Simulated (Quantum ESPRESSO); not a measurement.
# CaF2 (Fluorite): modes at Γ and the response to a field, part 2 of 4

Aim: the zone-centre modes of CaF2 (Fluorite).

Quantum ESPRESSO 7.5; DFT LDA, scalar-relativistic, plane waves, PseudoDojo norm-conserving pseudopotentials.

So far. Step 2 (A probe with smearing): A gap of 6.9 eV opens on this mesh, so the crystal is taken as an insulator; the start stands at -6.7 GPa. Step 4 (Self-consistent run for the response): The cell stands at -0.009 GPa, close enough for phonons.

**5. Linear response at Γ**

At q = 0 one unit cell holds all displacements; symmetry groups them into irreducible representations that are solved one by one. The response to a field gives ε∞ and the Born charges, which polar modes need.

File ph.in:

```
phonons
&INPUTPH
  prefix = 'x'
  outdir = './tmp'
  fildyn = 'g.dyn'
  tr2_ph = 1.0d-18
  epsil  = .true.
/
0.000000000000 0.000000000000 0.000000000000
```

On the command line:

```console
OMP_NUM_THREADS=1 mpirun -n 4 ph.x -nk 4 -in ph.in > ph.out
```

The program printed:

```text
[banners, grids, parts of the stress and lines that vanish by symmetry left out]
[banner, memory and clock lines left out]
Program PHONON v.7.5

     ./tmp/x.save/

     IMPORTANT: XC functional enforced from input :
     Exchange-correlation= PW
                           (   1   4   0   0   0   0   0)
     Any further DFT definition will be discarded
     Please, verify this is what you really want

     G-vector sticks info

     Reading collected, re-writing distributed wavefunctions in ./tmp/

     Number and degeneracy of irreps per q-point
       N         xq(1)         xq(2)         xq(3)   N irreps
       1   0.000000000   0.000000000   0.000000000       3
        3   3   3

     Calculation of q =    0.0000000   0.0000000   0.0000000

     phonons

     bravais-lattice index     =            2
     lattice parameter (alat)  =      10.0542  a.u.
     unit-cell volume          =     254.0837 (a.u.)^3
     number of atoms/cell      =            3
     number of atomic types    =            2
     kinetic-energy cut-off    =      92.0000  Ry
     charge density cut-off    =     368.0000  Ry
     convergence threshold     =      1.0E-18
     beta                      =       0.7000
     number of iterations used =            4
     Exchange-correlation= PW
                           (   1   4   0   0   0   0   0)

     celldm(1)=   10.05415  celldm(2)=    0.00000  celldm(3)=    0.00000
     celldm(4)=    0.00000  celldm(5)=    0.00000  celldm(6)=    0.00000

     crystal axes: (cart. coord. in units of alat)
               a(1) = ( -0.5000  0.0000  0.5000 )
               a(2) = (  0.0000  0.5000  0.5000 )
               a(3) = ( -0.5000  0.5000  0.0000 )

     reciprocal axes: (cart. coord. in units 2 pi/alat)
               b(1) = ( -1.0000 -1.0000  1.0000 )
               b(2) = (  1.0000  1.0000  1.0000 )
               b(3) = ( -1.0000  1.0000 -1.0000 )

     Atoms inside the unit cell:

     Cartesian axes

     site n.  atom      mass           positions (alat units)
        1  Ca     40.0780   tau(    1) = (    0.00000    0.00000    0.00000  )
        2  F      18.9984   tau(    2) = (   -0.75000    0.75000    0.75000  )
        3  F      18.9984   tau(    3) = (   -0.25000    0.25000    0.25000  )

     Computing dynamical matrix for
                    q = (   0.0000000   0.0000000   0.0000000 )

     49 Sym.Ops. (with q -> -q+G )

     G cutoff =  942.2784  (  30395 G-vectors)     FFT grid: ( 45, 45, 45)
     number of k points=    29
                       cart. coord. in units 2pi/alat
        k(    1) = (   0.0000000   0.0000000   0.0000000), wk =   0.0039062
        k(    2) = (  -0.1250000   0.1250000  -0.1250000), wk =   0.0312500
        k(    3) = (  -0.2500000   0.2500000  -0.2500000), wk =   0.0312500
        [... further k-points left out ...]

     PseudoPot. # 1 for Ca read from file:
     ./pseudo/Ca.upf
     Pseudo is Norm-conserving + core correction, Zval = 10.0
     Using radial grid of 1724 points,  6 beta functions with:
                l(1) =   0
                l(2) =   0
                l(3) =   1
                l(4) =   1
                l(5) =   2
                l(6) =   2

     PseudoPot. # 2 for F  read from file:
     ./pseudo/F.upf
     Pseudo is Norm-conserving + core correction, Zval =  7.0
     Using radial grid of  824 points,  5 beta functions with:
                l(1) =   0
                l(2) =   0
                l(3) =   1
                l(4) =   1
                l(5) =   2

     Mode symmetry, O_h (m-3m)  point group:

     Electric field:
     Dielectric constant
     Born effective charges as d Force / d E

     Atomic displacements:
     There are    3 irreducible representations

     Representation     1      3 modes -  To be done

     Representation     2      3 modes -  To be done

     Representation     3      3 modes -  To be done

     Alpha used in Ewald sum =   2.8000

     Electric Fields Calculation

      iter #   1   av.it.:   6.1
      thresh= 1.000E-02 alpha_mix =  0.700 |ddv_scf|^2 =  1.053E-08

      iter #   2   av.it.:  13.2
      thresh= 1.026E-05 alpha_mix =  0.700 |ddv_scf|^2 =  1.453E-09

      iter #   3   av.it.:  12.8
      thresh= 3.812E-06 alpha_mix =  0.700 |ddv_scf|^2 =  2.122E-11

      iter #   4   av.it.:  13.1
      thresh= 4.607E-07 alpha_mix =  0.700 |ddv_scf|^2 =  4.075E-13

      iter #   5   av.it.:  12.5
      thresh= 6.383E-08 alpha_mix =  0.700 |ddv_scf|^2 =  7.647E-15

      iter #   6   av.it.:  12.9
      thresh= 8.745E-09 alpha_mix =  0.700 |ddv_scf|^2 =  1.587E-17

      iter #   7   av.it.:  12.4
      thresh= 3.984E-10 alpha_mix =  0.700 |ddv_scf|^2 =  7.459E-19

     End of electric fields calculation

          Dielectric constant in cartesian axis

          (       2.364580814       0.000000000      -0.000000000 )
          (       0.000000000       2.364580814       0.000000000 )
          (      -0.000000000       0.000000000       2.364580814 )

          Effective charges (d Force / dE) in cartesian axis without acoustic sum rule applied (asr)

           atom    1  Ca    Mean Z*:        2.38216
      Ex  (        2.38216        0.00000        0.00000 )
      Ey  (       -0.00000        2.38216       -0.00000 )
      Ez  (        0.00000       -0.00000        2.38216 )
           atom    2  F     Mean Z*:       -1.19095
      Ex  (       -1.19095        0.00000        0.00000 )
      Ey  (        0.00000       -1.19095        0.00000 )
      Ez  (        0.00000        0.00000       -1.19095 )
           atom    3  F     Mean Z*:       -1.19095
      Ex  (       -1.19095        0.00000       -0.00000 )
      Ey  (        0.00000       -1.19095       -0.00000 )
      Ez  (       -0.00000        0.00000       -1.19095 )

          Effective charges Sum: Mean:        0.00025
              0.00025        0.00000        0.00000
              0.00000        0.00025       -0.00000
              0.00000       -0.00000        0.00025

          Effective charges (d Force / dE) in cartesian axis with asr applied:
           atom    1  Ca    Mean Z*:        2.38207
      E*x (        2.38207       -0.00000        0.00000 )
      E*y (       -0.00000        2.38207       -0.00000 )
      E*z (        0.00000       -0.00000        2.38207 )
           atom    2  F     Mean Z*:       -1.19104
      E*x (       -1.19104        0.00000        0.00000 )
      E*y (        0.00000       -1.19104        0.00000 )
      E*z (        0.00000        0.00000       -1.19104 )
           atom    3  F     Mean Z*:       -1.19104
      E*x (       -1.19104        0.00000       -0.00000 )
      E*y (        0.00000       -1.19104       -0.00000 )
      E*z (       -0.00000        0.00000       -1.19104 )

     Representation #   1 modes #   1   2   3

     Self-consistent Calculation

      iter #   1   av.it.:   7.9
      thresh= 1.000E-02 alpha_mix =  0.700 |ddv_scf|^2 =  9.053E-07

      iter #   2   av.it.:  13.0
      thresh= 9.515E-05 alpha_mix =  0.700 |ddv_scf|^2 =  5.999E-09

      iter #   3   av.it.:  13.2
      thresh= 7.745E-06 alpha_mix =  0.700 |ddv_scf|^2 =  2.560E-11

      iter #   4   av.it.:  13.3
      thresh= 5.060E-07 alpha_mix =  0.700 |ddv_scf|^2 =  3.073E-13

      iter #   5   av.it.:  12.9
      thresh= 5.544E-08 alpha_mix =  0.700 |ddv_scf|^2 =  2.388E-16

      iter #   6   av.it.:  12.9
      thresh= 1.545E-09 alpha_mix =  0.700 |ddv_scf|^2 =  9.108E-18

      iter #   7   av.it.:  13.4
      thresh= 3.018E-10 alpha_mix =  0.700 |ddv_scf|^2 =  2.920E-20

     End of self-consistent calculation

     Convergence has been achieved

     Representation #   2 modes #   4   5   6

     Self-consistent Calculation

[...]
End of self-consistent calculation

     Convergence has been achieved

     Representation #   3 modes #   7   8   9

     Self-consistent Calculation

      iter #   1   av.it.:   7.3
      thresh= 1.000E-02 alpha_mix =  0.700 |ddv_scf|^2 =  8.707E-07

      iter #   2   av.it.:  12.9
      thresh= 9.331E-05 alpha_mix =  0.700 |ddv_scf|^2 =  1.119E-07

      iter #   3   av.it.:  12.7
      thresh= 3.345E-05 alpha_mix =  0.700 |ddv_scf|^2 =  8.977E-10

      iter #   4   av.it.:  12.6
      thresh= 2.996E-06 alpha_mix =  0.700 |ddv_scf|^2 =  3.577E-12

      iter #   5   av.it.:  12.8
      thresh= 1.891E-07 alpha_mix =  0.700 |ddv_scf|^2 =  1.030E-14

      iter #   6   av.it.:  12.8
      thresh= 1.015E-08 alpha_mix =  0.700 |ddv_scf|^2 =  1.137E-16

      iter #   7   av.it.:  13.4
      thresh= 1.066E-09 alpha_mix =  0.700 |ddv_scf|^2 =  3.108E-19

     End of self-consistent calculation

     Convergence has been achieved

     Number of q in the star =    1
     List of q in the star:
          1   0.000000000   0.000000000   0.000000000

          Dielectric constant in cartesian axis

          (       2.364580814       0.000000000      -0.000000000 )
          (       0.000000000       2.364580814       0.000000000 )
          (      -0.000000000       0.000000000       2.364580814 )

          Effective charges (d Force / dE) in cartesian axis without acoustic sum rule applied (asr)

           atom    1  Ca    Mean Z*:        2.38216
      Ex  (        2.38216        0.00000        0.00000 )
      Ey  (       -0.00000        2.38216       -0.00000 )
      Ez  (        0.00000       -0.00000        2.38216 )
           atom    2  F     Mean Z*:       -1.19095
      Ex  (       -1.19095        0.00000        0.00000 )
      Ey  (        0.00000       -1.19095        0.00000 )
      Ez  (        0.00000        0.00000       -1.19095 )
           atom    3  F     Mean Z*:       -1.19095
      Ex  (       -1.19095        0.00000       -0.00000 )
      Ey  (        0.00000       -1.19095       -0.00000 )
      Ez  (       -0.00000        0.00000       -1.19095 )

          Effective charges Sum: Mean:        0.00025
              0.00025        0.00000        0.00000
              0.00000        0.00025       -0.00000
              0.00000       -0.00000        0.00025

          Effective charges (d Force / dE) in cartesian axis with asr applied:
           atom    1  Ca    Mean Z*:        2.38207
      E*x (        2.38207       -0.00000        0.00000 )
      E*y (       -0.00000        2.38207       -0.00000 )
      E*z (        0.00000       -0.00000        2.38207 )
           atom    2  F     Mean Z*:       -1.19104
      E*x (       -1.19104        0.00000        0.00000 )
      E*y (        0.00000       -1.19104        0.00000 )
      E*z (        0.00000        0.00000       -1.19104 )
           atom    3  F     Mean Z*:       -1.19104
      E*x (       -1.19104        0.00000       -0.00000 )
      E*y (        0.00000       -1.19104       -0.00000 )
      E*z (       -0.00000        0.00000       -1.19104 )

     Diagonalizing the dynamical matrix

     q = (    0.000000000   0.000000000   0.000000000 )

 **************************************************************************
     freq (    1) =      -0.079744 [THz] =      -2.659982 [cm-1]
     freq (    2) =      -0.079744 [THz] =      -2.659982 [cm-1]
     freq (    3) =      -0.079744 [THz] =      -2.659982 [cm-1]
     freq (    4) =       8.358729 [THz] =     278.817186 [cm-1]
     freq (    5) =       8.358729 [THz] =     278.817186 [cm-1]
     freq (    6) =       8.358729 [THz] =     278.817186 [cm-1]
     freq (    7) =      10.180076 [THz] =     339.570799 [cm-1]
     freq (    8) =      10.180076 [THz] =     339.570799 [cm-1]
     freq (    9) =      10.180076 [THz] =     339.570799 [cm-1]
 **************************************************************************

     Mode symmetry, O_h (m-3m)  point group:

     freq (   1-   3) =         -2.7  [cm-1]   --> T_1u G_15  G_4- I
     freq (   4-   6) =        278.8  [cm-1]   --> T_1u G_15  G_4- I
     freq (   7-   9) =        339.6  [cm-1]   --> T_2g G_25' G_5+ R
```

Run time: 4.4 min. Hardware: 4 MPI ranks of Arm Neoverse V1, shared host; 17 min of CPU time.

Numbers from this step:

- miss of the charge sum rule: 2.60e-4 e
- largest acoustic frequency at the zone centre before the sum rule: -2.66 cm⁻¹
- highest optical zone-centre mode (no LO-TO term): 339.6 cm⁻¹
- lowest optical zone-centre mode: 278.8 cm⁻¹
- mean high-frequency dielectric constant: 2.365
- largest Born charge in size (third of the trace): 2.382 e

Born charge (rows field, columns displacement), before the sum rule (e), principal values of the symmetric part by kind of site:

```
atom  atoms with these values    low  middle   high   mean
 Ca1                        1   2.38    2.38   2.38   2.38
  F2                        2  -1.19   -1.19  -1.19  -1.19
```

In full for F2:

```
-1.19  0.00  0.00
 0.00 -1.19  0.00
 0.00  0.00 -1.19
```

High-frequency dielectric tensor:

```
2.36 0.00 0.00
0.00 2.36 0.00
0.00 0.00 2.36
```

The acoustic modes at Γ come out as far as 2.7 cm⁻¹ from zero, where they should vanish, a small numerical error; the Born charges miss their sum rule by 2.6e-4 e, which is good.

**6. Modes with the sum rule**

A rigid shift of the crystal must cost nothing, but grids and finite bases break this; the acoustic sum rule is imposed before the matrix is diagonalised again. With Born charges the intensities follow, and the static dielectric tensor.

File dynmat.in:

```
&INPUT
  fildyn = 'g.dyn'
  asr    = 'simple'
  fileig = 'dynmat.eig'
  lperm  = .true.
/
```

On the command line:

```console
dynmat.x -in dynmat.in > dynmat.out
```

The program printed:

```text
[banner, memory and clock lines left out]
Program DYNMAT v.7.5

     Reading Dynamical Matrix from file g.dyn
     ...Force constants read
     ...epsilon and Z* read
     A direction for q was not specified:TO-LO splitting will be absent

     Polarizability (A^3 units)
     multiply by 0.687351 for Clausius-Mossotti correction
         4.088552    0.000000   -0.000000
         0.000000    4.088552    0.000000
        -0.000000    0.000000    4.088552

     IR activities are in (D/A)^2/amu units

# mode   [cm-1]    [THz]      IR
    1     -0.00   -0.0000    0.0000
    2     -0.00   -0.0000    0.0000
    3     -0.00   -0.0000    0.0000
    4    278.83    8.3591    6.7118
    5    278.83    8.3591    6.7118
    6    278.83    8.3591    6.7118
    7    339.59   10.1806    0.0000
    8    339.59   10.1806    0.0000
    9    339.59   10.1806    0.0000

Electronic dielectric permittivity tensor (relative, adimensional)
         2.364581    0.000000   -0.000000
         0.000000    2.364581    0.000000
        -0.000000    0.000000    2.364581

 ... with zone-center polar mode contributions
         7.254810   -0.000000   -0.000000
        -0.000000    7.254810   -0.000000
        -0.000000   -0.000000    7.254810

[end of the log left out, with the tail of the file of modes that dynmat.x writes under the same name]
```

Wall time 0.45 s (1 thread).

Read from the output:

- mean static dielectric constant: 7.255

Unit eigenvectors of the mass-weighted matrix after the sum rule; no LO-TO term. The modes at Γ (shares of kinetic energy by element, %):

```
mode  frequency (cm⁻¹)  symmetry  Ca %  F %
   1               0.0  acoustic    51   49
   2               0.0  acoustic    51   49
   3               0.0  acoustic    51   49
   4             278.8       T1u    49   51
   5             278.8       T1u    49   51
   6             278.8       T1u    49   51
   7             339.6       T2g     0  100
   8             339.6       T2g     0  100
   9             339.6       T2g     0  100
```

Displacements in mode 5 (278.8 cm⁻¹), the largest set to 1:
```
Ca1 -0.65  0.95  0.47
F2   0.69 -1.00 -0.50
F3   0.69 -1.00 -0.50
```

Displacements in mode 9 (339.6 cm⁻¹), the largest set to 1:
```
Ca1  0.00  0.00  0.00
F2   0.02  1.00 -0.12
F3  -0.02 -1.00  0.12
```

Degenerate modes summed, no LO-TO term. Infrared lines, with heights relative to the strongest:

```
position (cm⁻¹)  lines merged  label  IR intensity, relative
            279             3    T1u                     100
            340             3    T2g                     0.0
```

Static dielectric tensor (ions relaxed, fixed cell):

```
7.25 0.00 0.00
0.00 7.25 0.00
0.00 0.00 7.25
```

The rule moves no optical mode by more than 0.1 cm⁻¹.

**7. Modes along a direction of q (1 0 0)**

A longitudinal polar mode sets up a macroscopic field that stiffens it; the term hangs on the direction from which q goes to zero.

File dynmat.in:

```
&INPUT
  fildyn = 'g.dyn'
  asr    = 'simple'
  fileig = 'dynmat.eig'
  q(1)   = 1.0
  q(2)   = 0.0
  q(3)   = 0.0
/
```

On the command line:

```console
dynmat.x -in dynmat.in > dynmat.out
```

The program printed:

```text
[banner, memory and clock lines left out]
Program DYNMAT v.7.5

     Reading Dynamical Matrix from file g.dyn
     ...Force constants read
     ...epsilon and Z* read

     Polarizability (A^3 units)
     multiply by 0.687351 for Clausius-Mossotti correction
         4.088552    0.000000   -0.000000
         0.000000    4.088552    0.000000
        -0.000000    0.000000    4.088552

     IR activities are in (D/A)^2/amu units

# mode   [cm-1]    [THz]      IR
    1     -0.00   -0.0000    0.0000
    2     -0.00   -0.0000    0.0000
    3      0.00    0.0000    0.0000
    4    278.83    8.3591    6.7118
    5    278.83    8.3591    6.7118
    6    339.59   10.1806    0.0000
    7    339.59   10.1806    0.0000
    8    339.59   10.1806    0.0000
    9    488.40   14.6419    6.7118

[end of the log left out, with the tail of the file of modes that dynmat.x writes under the same name]
```

Elapsed: 0.45 s, on 1 thread.

This step gave:

```yaml
highest_mode_moved_by_the_lo_to_term: 488.4 cm⁻¹
```

Zone-centre frequencies as printed; negative means imaginary. Modes:

```
mode  frequency (cm⁻¹)
   1                 0
   2                 0
   3                 0
   4             278.8
   5             278.8
   6             339.6
   7             339.6
   8             339.6
   9             488.4
```

The field moves one mode, from 279 to 488 cm⁻¹; the others stay.

**8. Ground state, volume × 0.94**

Bonds stiffen under compression, so frequencies follow the volume; the atoms are not relaxed anew.

File scf.in:

```
&CONTROL
  calculation = 'scf'
  prefix      = 'x'
  outdir      = './tmp'
  pseudo_dir  = './pseudo'
  tprnfor     = .true.
  tstress     = .true.
/
&SYSTEM
  ibrav       = 2
  celldm(1)   = 9.84891057
  nat         = 3
  ntyp        = 2
  ecutwfc     = 92.0
  occupations = 'fixed'
  nbnd        = 14
/
&ELECTRONS
  conv_thr         = 1.0d-12
  mixing_beta      = 0.7
  electron_maxstep = 100
/
ATOMIC_SPECIES
 Ca     40.0780  Ca.upf
 F      18.9984  F.upf
ATOMIC_POSITIONS crystal
 Ca     0.000000000   0.000000000   0.000000000
 F      0.750000000   0.750000000   0.750000000
 F      0.250000000   0.250000000   0.250000000
K_POINTS automatic
 8 8 8 0 0 0
```

On the command line:

```console
OMP_NUM_THREADS=1 mpirun -n 4 pw.x -nk 4 -in scf.in > scf.out
```

The program printed:

```text
[banners, grids, parts of the stress and lines that vanish by symmetry left out]
[banner, memory and clock lines left out]
Program PWSCF v.7.5

[...]
kinetic-energy cutoff     =      92.0000  Ry
     charge density cutoff     =     368.0000  Ry
     scf convergence threshold =      1.0E-12
[...]
Exchange-correlation= SLA  PW   NOGX NOGC
                           (   1   4   0   0   0   0   0)
[...]
48 Sym. Ops., with inversion, found
[...]
number of k points=    29
[...]
End of self-consistent calculation
[...]
highest occupied, lowest unoccupied level (ev):     4.4498   12.2746
!    total energy              =    -176.20233968 Ry
[...]
convergence has been achieved in  12 iterations
[...]
atom    1 type  1   force =    -0.00000000   -0.00000000   -0.00000000
     atom    2 type  2   force =     0.00000000   -0.00000000    0.00000000
     atom    3 type  2   force =    -0.00000000    0.00000000   -0.00000000
     Total force =     0.000000     Total SCF correction =     0.000000
[...]
total   stress  (Ry/bohr**3)                   (kbar)     P=       72.38
[...]
XML data file, charge density, pseudopotentials, collected wavefunctions
```

Elapsed: 12 s, on 4 MPI ranks; 48 s of CPU time.

This step gave:

```yaml
volume_per_atom: 11.80 Å³
pressure: 7.238 GPa
gap_on_the_k_mesh: 7.825 eV
```

[end of part 2 of 4]

[Host names and launcher messages were left out of these logs when they were recorded.]

[Logs are printed without paths, hosts, clocks, repeated set-up lines and the standing remarks that a program may print on its own settings, such as how far it seeks lower states.]

[Hosts, paths, dates, database ids (printed as entryN), source tags and the programs' standing remarks are cut or masked in the printed files.]
